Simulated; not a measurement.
# Band gap of BiPO4 (P2_1/m) from density functionals to GW

What gap does each level of theory give for BiPO4 (P2_1/m), and in what time?

Calculated with an electronic-structure code; density functionals, hybrids and G0W0, plane waves, PAW.

Report form: the programs' logs are mostly left out.

In doubt: masses and optical values from hybrid runs of this build are listed as unsure (step 7), which bears on the screening that GW takes from such a start.

### 1. Set-up

It takes space group P2_1/m (No. 11, monoclinic). Conventional cell: a = 4.709 Å, b = 7.073 Å, c = 4.871 Å, α = 90.00°, β = 96.24°, γ = 90.00°. Nearest to Bi lie 6 O at 2.18 to 2.51 Å. Nearest to P lie 4 O at 1.53 to 1.55 Å. Nearest to O lie 1 P at 1.55 Å and 1 Bi at 2.18 Å. Nearest to O lie 1 P at 1.53 Å and 1 Bi at 2.37 Å. O has 1 P at 1.54 Å and 2 Bi at 2.36 to 2.51 Å nearest. Farther neighbours and most contacts between anions are not listed.

Geometry: measured cell, ions relaxed with r2SCAN. The runs that relaxed it are not among those shown. Spin-orbit coupling is left out unless a step names it. The default PAW set here is soft_2. Its files were made with PBE.

### 2. r2SCAN on the 6×4×6 mesh

Levels along a band path and on the mesh show where this functional puts the band edges.

This step: DFT, r2SCAN, plane waves, PAW.

The input, input.yaml:

```yaml
crystal:
  lattice:
    - [4.709, 0.0, 0.0]
    - [0.0, 7.073, 0.0]
    - [-0.5294454425, 0.0, 4.8421409029]
  atoms:
    - { symbol: Bi, position: [0.1651386475, 0.75, 0.1373473353] }
    - { symbol: Bi, position: [0.8348613525, 0.25, 0.8626526647] }
    - { symbol: P, position: [0.3076936841, 0.25, 0.3743770465] }
    - { symbol: P, position: [0.6923063159, 0.75, 0.6256229535] }
    - { symbol: O, position: [0.2364312772, 0.25, 0.6771670798] }
    - { symbol: O, position: [0.7635687228, 0.75, 0.3228329202] }
    - { symbol: O, position: [0.3654192407, 0.75, 0.6056673869] }
    - { symbol: O, position: [0.6345807593, 0.25, 0.3943326131] }
    - { symbol: O, position: [0.175100341, 0.4203599195, 0.2096468278] }
    - { symbol: O, position: [0.824899659, 0.9203599195, 0.7903531722] }
    - { symbol: O, position: [0.824899659, 0.5796400805, 0.7903531722] }
    - { symbol: O, position: [0.175100341, 0.0796400805, 0.2096468278] }
kpoints:
  mp_grid: { grid: [6, 4, 6] }
  band_path:
    path:
      - [0.0, 0.0, 0.0]
      - [0.0, 0.5, 0.0]
      - [0.0, 0.5, 0.5]
      - [0.0, 0.0, 0.5]
      - [0.0, 0.0, 0.0]
      - [-0.5, 0.0, 0.5]
      - [-0.5, 0.5, 0.5]
      - [0.0, 0.5, 0.0]
      - [-0.5, 0.5, 0.0]
      - [-0.5, 0.0, 0.0]
      - [0.0, 0.0, 0.0]
    npoints: 10
hamiltonian:
  xc: r2scan
scf:
  occupations: { method: fermi_dirac, width: 0.02 }
  n_extra_bands: 8
output:
  eigenvalues: true
```

Launch:

```sh
$ dft run input.yaml --threads 16 --pin off --max-ram 82944MiB --backend cuda --events-out ev --progress --plain --runs-dir out --devices 1 --max-vram 78GiB
```

Elapsed: 2.7 s, on 1 × NVIDIA GB200 (shared by 2 runs) with 16 threads of Arm Neoverse V2, shared host; peak memory 1.3 GiB.

Numbers from this step:

* filled bands: 44
* gap: 4.504 eV
* valence top at: k = (0.000, 0.450, 0.500)
* conduction bottom at: B
* least direct gap: 4.773 eV

Over mesh and path the gap is 4.504 eV, from k = (0.000, 0.450, 0.500) to k = (0.000, 0.000, 0.500). The least direct gap found is 4.773 eV, at k = (0.000, 0.000, 0.500). On the 6×4×6 mesh alone the same run gives 4.507 eV, so that mesh misses an edge of r2SCAN: 4.507 − 4.504 = +0.003 eV.

### 3. r2SCAN+SOC on the 6×4×6 mesh

This run has two-component orbitals with spin-orbit coupling.

This step: DFT, r2SCAN with spin-orbit coupling, plane waves, PAW.

input.yaml, as its differences from that of step 2:

```diff
@@ -26,10 +26,8 @@
       - [0.0, 0.0, 0.5]
-      - [0.0, 0.0, 0.0]
       - [-0.5, 0.0, 0.5]
       - [-0.5, 0.5, 0.5]
-      - [0.0, 0.5, 0.0]
       - [-0.5, 0.5, 0.0]
       - [-0.5, 0.0, 0.0]
-      - [0.0, 0.0, 0.0]
-    npoints: 10
+      - [0.0, 0.45, 0.5]
+    npoints: 1
 hamiltonian:
@@ -37,4 +35,7 @@
 scf:
-  occupations: { method: fermi_dirac, width: 0.02 }
-  n_extra_bands: 8
+  occupations: { method: fixed }
+  n_extra_bands: 16
+magnetization:
+  noncollinear: true
+  spin_orbit: true
 output:
```

Wall time 7 s (1 × NVIDIA GB200 (shared by 2 runs) with 16 threads); peak memory 1.4 GiB; 63 s of CPU time.

This step gave:

- gap: 3.859 eV
- valence top at: k = (0.000, 0.450, 0.500)
- conduction bottom at: B
- least direct gap: 3.981 eV

Over mesh and listed points the gap is 3.859 eV, from k = (0.000, 0.450, 0.500) to k = (0.000, 0.000, 0.500). The least direct gap found is 3.981 eV, at k = (0.000, 0.450, 0.500). On the 6×4×6 mesh alone the same run gives 3.867 eV, so that mesh misses an edge of r2SCAN+SOC: 3.867 − 3.859 = +0.008 eV. r2SCAN+SOC against r2SCAN: 3.859 − 4.504 = −0.645 eV, with the same mesh, set of files (read in its fully relativistic form for the spin-orbit run) and cutoff, and both edges at the same k points. The spin-orbit run sees mesh and listed points alone, so its gap is an upper bound: the coupling can move an edge off these points, and the change over the zone, its sign included where it is small, is not known.

### 4. HSE06 on the 4×2×4 mesh

HSE06 mixes in a quarter of exact exchange at short range.

This step: DFT, HSE06, plane waves, PAW.

input.yaml, as its differences from that of step 3:

```diff
@@ -19,3 +19,3 @@
 kpoints:
-  mp_grid: { grid: [6, 4, 6] }
+  mp_grid: { grid: [4, 2, 4] }
   band_path:
@@ -33,9 +33,6 @@
 hamiltonian:
-  xc: r2scan
+  xc: hse06
 scf:
   occupations: { method: fixed }
-  n_extra_bands: 16
-magnetization:
-  noncollinear: true
-  spin_orbit: true
+  n_extra_bands: 8
 output:
```

It took 8.8 s on 1 × NVIDIA GB200 (shared by 2 runs) with 16 threads; peak memory 1.7 GiB; 50 s of CPU time.

This step gave:

| Item | Value |
| --- | --- |
| gap | 5.246 eV |
| valence top at | k = (0.000, 0.450, 0.500) |
| conduction bottom at | B |
| least direct gap | 5.547 eV |
| exact-exchange fraction | 0.25 |

Over mesh and listed points the gap is 5.246 eV, from k = (0.000, 0.450, 0.500) to k = (0.000, 0.000, 0.500). The least direct gap found is 5.547 eV, at k = (0.000, 0.000, 0.500). On the 4×2×4 mesh alone the same run gives 5.248 eV, so that mesh misses an edge of HSE06: 5.248 − 5.246 = +0.002 eV. HSE06 against r2SCAN: 5.246 − 4.504 = +0.742 eV. The runs also differ in mesh (6×4×6 and 4×2×4) and plane-wave cutoff (500 eV and 420 eV), so how much of this comes from the functional alone is not known.

### 5. HSE06+SOC on the 4×2×4 mesh

This step: DFT, HSE06 with spin-orbit coupling, plane waves, PAW.

input.yaml, as its differences from that of step 4:

```diff
@@ -36,3 +36,6 @@
   occupations: { method: fixed }
-  n_extra_bands: 8
+  n_extra_bands: 16
+magnetization:
+  noncollinear: true
+  spin_orbit: true
 output:
```

The job ended after 34 s (1 × NVIDIA GB200 (shared by 2 runs) with 16 threads; peak memory 3.1 GiB; 3.8 min of CPU time).

Numbers from this step:

| Quantity | Value |
| --- | --- |
| gap | 4.608 eV |
| valence top at | k = (0.000, 0.450, 0.500) |
| conduction bottom at | B |
| least direct gap | 4.746 eV |
| exact-exchange fraction | 0.25 |

Over mesh and listed points the gap is 4.608 eV, from k = (0.000, 0.450, 0.500) to k = (0.000, 0.000, 0.500). The least direct gap found is 4.746 eV, at k = (0.000, 0.450, 0.500). On the 4×2×4 mesh alone the same run gives 4.616 eV, so that mesh misses an edge of HSE06+SOC: 4.616 − 4.608 = +0.008 eV. HSE06+SOC against HSE06: 4.608 − 5.246 = −0.638 eV, with the same mesh, set of files (read in its fully relativistic form for the spin-orbit run) and cutoff, and both edges at the same k points. The spin-orbit run sees mesh and listed points alone, so its gap is an upper bound: the coupling can move an edge off these points, and the change over the zone, its sign included where it is small, is not known.

### 6. G0W0@r2SCAN, 4×4×4 mesh, 1114 empty bands, screening to 210 eV, hard PAW files

G0W0 replaces the xc potential by a self-energy built once from the orbitals of the start. Levels are corrected in the window of bands that the input names, at points of the mesh.

This step: G0W0 on r2SCAN, plane waves, PAW.

input.yaml, as its differences from that of step 5:

```diff
@@ -19,24 +19,13 @@
 kpoints:
-  mp_grid: { grid: [4, 2, 4] }
-  band_path:
-    path:
-      - [0.0, 0.0, 0.0]
-      - [0.0, 0.5, 0.0]
-      - [0.0, 0.5, 0.5]
-      - [0.0, 0.0, 0.5]
-      - [-0.5, 0.0, 0.5]
-      - [-0.5, 0.5, 0.5]
-      - [-0.5, 0.5, 0.0]
-      - [-0.5, 0.0, 0.0]
-      - [0.0, 0.45, 0.5]
-    npoints: 1
+  mp_grid: { grid: [4, 4, 4] }
 hamiltonian:
-  xc: hse06
+  xc: r2scan
+  pseudopotentials: { kind: paw, source: dft }
 scf:
   occupations: { method: fixed }
-  n_extra_bands: 16
-magnetization:
-  noncollinear: true
-  spin_orbit: true
-output:
-  eigenvalues: true
+gw:
+  n_empty_bands: 1114
+  ecut_chi: 210.0
+  qp_bands: [v4, c4]
+  qp_kpoints: band_edges
+  screening: { model: contour_deformation }
```

Elapsed: 4.7 min, on 1 × NVIDIA GB200 (shared by 2 runs) with 16 threads; peak memory 17 GiB.

This step gave:

```
bands summed                                    : 1166
RPA ε∞ on this mesh (eigenvalues)               : 3.350, 3.463, 3.758
plane waves in the screening matrix             : 1121
G0W0 gap over the corrected points              : 5.869 eV
k of the valence top                            : 0, -0.5, -0.5
k of the conduction bottom                      : 0, 0, -0.5
starting gap on the mesh                        : 4.513 eV
Z at the valence top                            : 0.7906
Z at the conduction bottom                      : 0.8418
least direct G0W0 gap over the corrected points : 6.166 eV
```

Over 21 of 30 irreducible mesh points the G0W0 gap is 5.869 eV, from k = (0.000, -0.500, -0.500) to k = (0.000, 0.000, -0.500). The r2SCAN gap of this run on the mesh is 4.513 eV. The two states that bound the G0W0 gap lie that far apart at the start, so the correction of the gap is 5.869 − 4.513 = +1.356 eV.

### 7. G0W0@HSE06, 4×4×4 mesh, 1114 empty bands, screening to 210 eV, hard PAW files

This step: G0W0 on HSE06, plane waves, PAW.

input.yaml, as its differences from that of step 6:

```diff
@@ -21,3 +21,3 @@
 hamiltonian:
-  xc: r2scan
+  xc: hse06
   pseudopotentials: { kind: paw, source: dft }
```

It took 11 min on 1 × NVIDIA GB200 (shared by 2 runs) with 16 threads; peak memory 15 GiB; 23 min of CPU time.

This step gave:

```
bands summed                                    : 1166
RPA ε∞ on this mesh (eigenvalues)               : 3.061, 3.163, 3.418
plane waves in the screening matrix             : 1121
G0W0 gap over the corrected points              : 6.223 eV
k of the valence top                            : 0, -0.5, -0.5
k of the conduction bottom                      : 0, 0, -0.5
starting gap on the mesh                        : 5.259 eV
Z at the valence top                            : 0.8101
Z at the conduction bottom                      : 0.8551
least direct G0W0 gap over the corrected points : 6.534 eV
```

Over 19 of 30 irreducible mesh points the G0W0 gap is 6.223 eV, from k = (0.000, -0.500, -0.500) to k = (0.000, 0.000, -0.500). The HSE06 gap of this run on the mesh is 5.259 eV. The two states that bound the G0W0 gap lie that far apart at the start, so the correction of the gap is 6.223 − 5.259 = +0.964 eV. G0W0@HSE06 against G0W0@r2SCAN with 1166 bands: 6.223 − 5.869 = +0.354 eV. The runs also differ in plane-wave cutoff (1050 eV and 930 eV), so how much of this comes from the start alone is not known.

### 8. Gap and time by level

Each gap is the least one over the points named; times are wall times on shared hosts, not benchmarks. A G0W0 time includes the run's own self-consistent start. Runs with listed points see these and the mesh alone, so an edge that moves elsewhere is missed. Rows marked * are further runs, not shown as steps, whose inputs differ from the G0W0 step on the same start in the columns given; solver thresholds can differ too. Symmetry makes (0.000, 0.000, 0.500) and (0.000, 0.000, -0.500) one point.

| level | mesh | files, cutoff | bands summed, screening | points | gap (eV) | valence top | conduction bottom | least direct gap (eV) | time |
| --- | --- | --- | --- | --- | --- | --- | --- | --- | --- |
| r2SCAN | 6×4×6 | soft_2 PAW, 500 eV | - | mesh and path | 4.504 | (0.000, 0.450, 0.500) | (0.000, 0.000, 0.500) | 4.773 | 2.7 s |
| r2SCAN+SOC | 6×4×6 | soft_2 PAW, 500 eV | - | mesh and listed points | 3.859 | (0.000, 0.450, 0.500) | (0.000, 0.000, 0.500) | 3.981 | 7 s |
| HSE06 | 4×2×4 | soft_2 PAW, 420 eV | - | mesh and listed points | 5.246 | (0.000, 0.450, 0.500) | (0.000, 0.000, 0.500) | 5.547 | 8.8 s |
| HSE06+SOC | 4×2×4 | soft_2 PAW, 420 eV | - | mesh and listed points | 4.608 | (0.000, 0.450, 0.500) | (0.000, 0.000, 0.500) | 4.746 | 34 s |
| G0W0@r2SCAN* | 4×4×4 | hard PAW, 1050 eV | 594, 130 eV | 21 of 30 irreducible mesh points | 5.709 | (0.000, -0.500, -0.500) | (0.000, 0.000, -0.500) | 6.016 | 2.7 min |
| G0W0@r2SCAN | 4×4×4 | hard PAW, 1050 eV | 1166, 210 eV | 21 of 30 irreducible mesh points | 5.869 | (0.000, -0.500, -0.500) | (0.000, 0.000, -0.500) | 6.166 | 4.7 min |
| G0W0@r2SCAN* | 6×4×6 | hard PAW, 1050 eV | 594, 130 eV | 45 of 60 irreducible mesh points | 5.701 | (0.000, -0.500, -0.500) | (0.000, 0.000, -0.500) | 6.007 | 7.5 min |
| G0W0@HSE06 | 4×4×4 | hard PAW, 930 eV | 1166, 210 eV | 19 of 30 irreducible mesh points | 6.223 | (0.000, -0.500, -0.500) | (0.000, 0.000, -0.500) | 6.534 | 11 min |

### 9. Summary of results

| Property | Result |
| --- | --- |
| r2SCAN, over mesh and path | 4.504 eV |
| r2SCAN+SOC, over mesh and listed points | 3.859 eV |
| HSE06, over mesh and listed points | 5.246 eV |
| HSE06+SOC, over mesh and listed points | 4.608 eV |
| G0W0@r2SCAN (1166 bands, 4×4×4), over 21 of 30 irreducible mesh points | 5.869 eV |
| G0W0@HSE06, over 19 of 30 irreducible mesh points | 6.223 eV |
| known limits | finite bands, screening cutoff and k mesh; no spin-orbit coupling in G0W0 |

The rows run from 3.859 eV (r2SCAN+SOC) to 6.223 eV (G0W0@HSE06). They differ in mesh, files, plane-wave cutoff, bands and screening cutoff of G0W0 and the points over which the gap was sought as well as in level, so only pairs that share these are like for like. r2SCAN+SOC against r2SCAN: 3.859 − 4.504 = −0.645 eV, with the same mesh, set of files (read in its fully relativistic form for the spin-orbit run) and cutoff, and both edges at the same k points. The spin-orbit run sees mesh and listed points alone, so its gap is an upper bound: the coupling can move an edge off these points, and the change over the zone, its sign included where it is small, is not known. HSE06+SOC against HSE06: 4.608 − 5.246 = −0.638 eV, with the same mesh, set of files (read in its fully relativistic form for the spin-orbit run) and cutoff, and both edges at the same k points. The spin-orbit run sees mesh and listed points alone, so its gap is an upper bound: the coupling can move an edge off these points, and the change over the zone, its sign included where it is small, is not known. G0W0@r2SCAN (1166 bands, 4×4×4) moves the gap of its own start on the mesh by 5.869 − 4.513 = +1.356 eV, between the same two levels. Over mesh and path, r2SCAN puts the valence top at k = (0.000, 0.450, 0.500), where no G0W0 correction was computed. The G0W0 gap over the whole zone is therefore not known from this run; at its settings it can only be equal to or under the 5.869 eV found, and no correction is carried over from another point. For the start itself the gap is 4.504 eV over mesh and path and 4.513 eV on the mesh of the G0W0 run, in runs that differ in mesh (6×4×6 and 4×4×4), files (soft_2 PAW and hard PAW) and plane-wave cutoff (500 eV and 1050 eV). G0W0@HSE06 moves the gap of its own start on the mesh by 6.223 − 5.259 = +0.964 eV, between the same two levels. Over mesh and listed points, HSE06 puts the valence top at k = (0.000, 0.450, 0.500), where no G0W0 correction was computed. The G0W0 gap over the whole zone is therefore not known from this run; at its settings it can only be equal to or under the 6.223 eV found, and no correction is carried over from another point. For the start itself the gap is 5.246 eV over mesh and listed points and 5.259 eV on the mesh of the G0W0 run, in runs that differ in mesh (4×2×4 and 4×4×4), files (soft_2 PAW and hard PAW) and plane-wave cutoff (420 eV and 930 eV). What spin-orbit coupling does to the G0W0 levels was not computed, so no sum with the G0W0 gap is formed. For G0W0@r2SCAN: from 594 bands and 130 eV to 1166 bands and 210 eV the gap moves by 5.869 − 5.709 = +0.160 eV; bands and screening cutoff rise together, so their parts are not told apart. Two runs can't test a law of convergence, so the limit is not known. The other G0W0 rows are shown at one basis each (1166 bands), so their distance from the limit is not known here. With the 6×4×6 mesh in place of the 4×4×4 mesh and all else as in the G0W0@r2SCAN row with 594 bands, the gap differs by 5.701 − 5.709 = −0.008 eV, and that of the start by 4.513 − 4.513 = +0.000 eV. The G0W0 runs are scalar-relativistic. G0W0 is shown with one set of atomic data (hard PAW), so the error from the files is not known here. Failed or unusable runs of this series, left out of the table: G0W0@PBE0 (4×4×4 mesh, hard PAW files, 930 eV, 1114 empty bands) reached its time limit after 9.9 min.

[Paths, hosts, dates, memory and timing lines, banners, echoed tables and standing remarks are left out of the program output.]

[Logs are printed without paths, hosts, clocks, repeated set-up lines and the standing remarks that a program may print on its own settings, such as how far it seeks lower states.]

[Runs of the session that timed out or met a known fault of the program may be left out.]

[Cells called generated may have been cut or substituted from an entry of the Crystallography Open Database or the Materials Project.]

[Hosts, paths, dates, database ids (printed as entryN), source tags and the programs' standing remarks are cut or masked in the printed files.]

[Where an RPA ε∞ is given, it is that of the G0W0 mesh and is not shown converged in it. Names of k-points follow the symmetry that the program found, which can be lower than the space group named. Band edges on a path are those of the sampled points; other points can move an edge, and change direct to indirect where valleys lie close.]

[Hybrid gaps are those of their k-mesh and are not shown converged in it.]
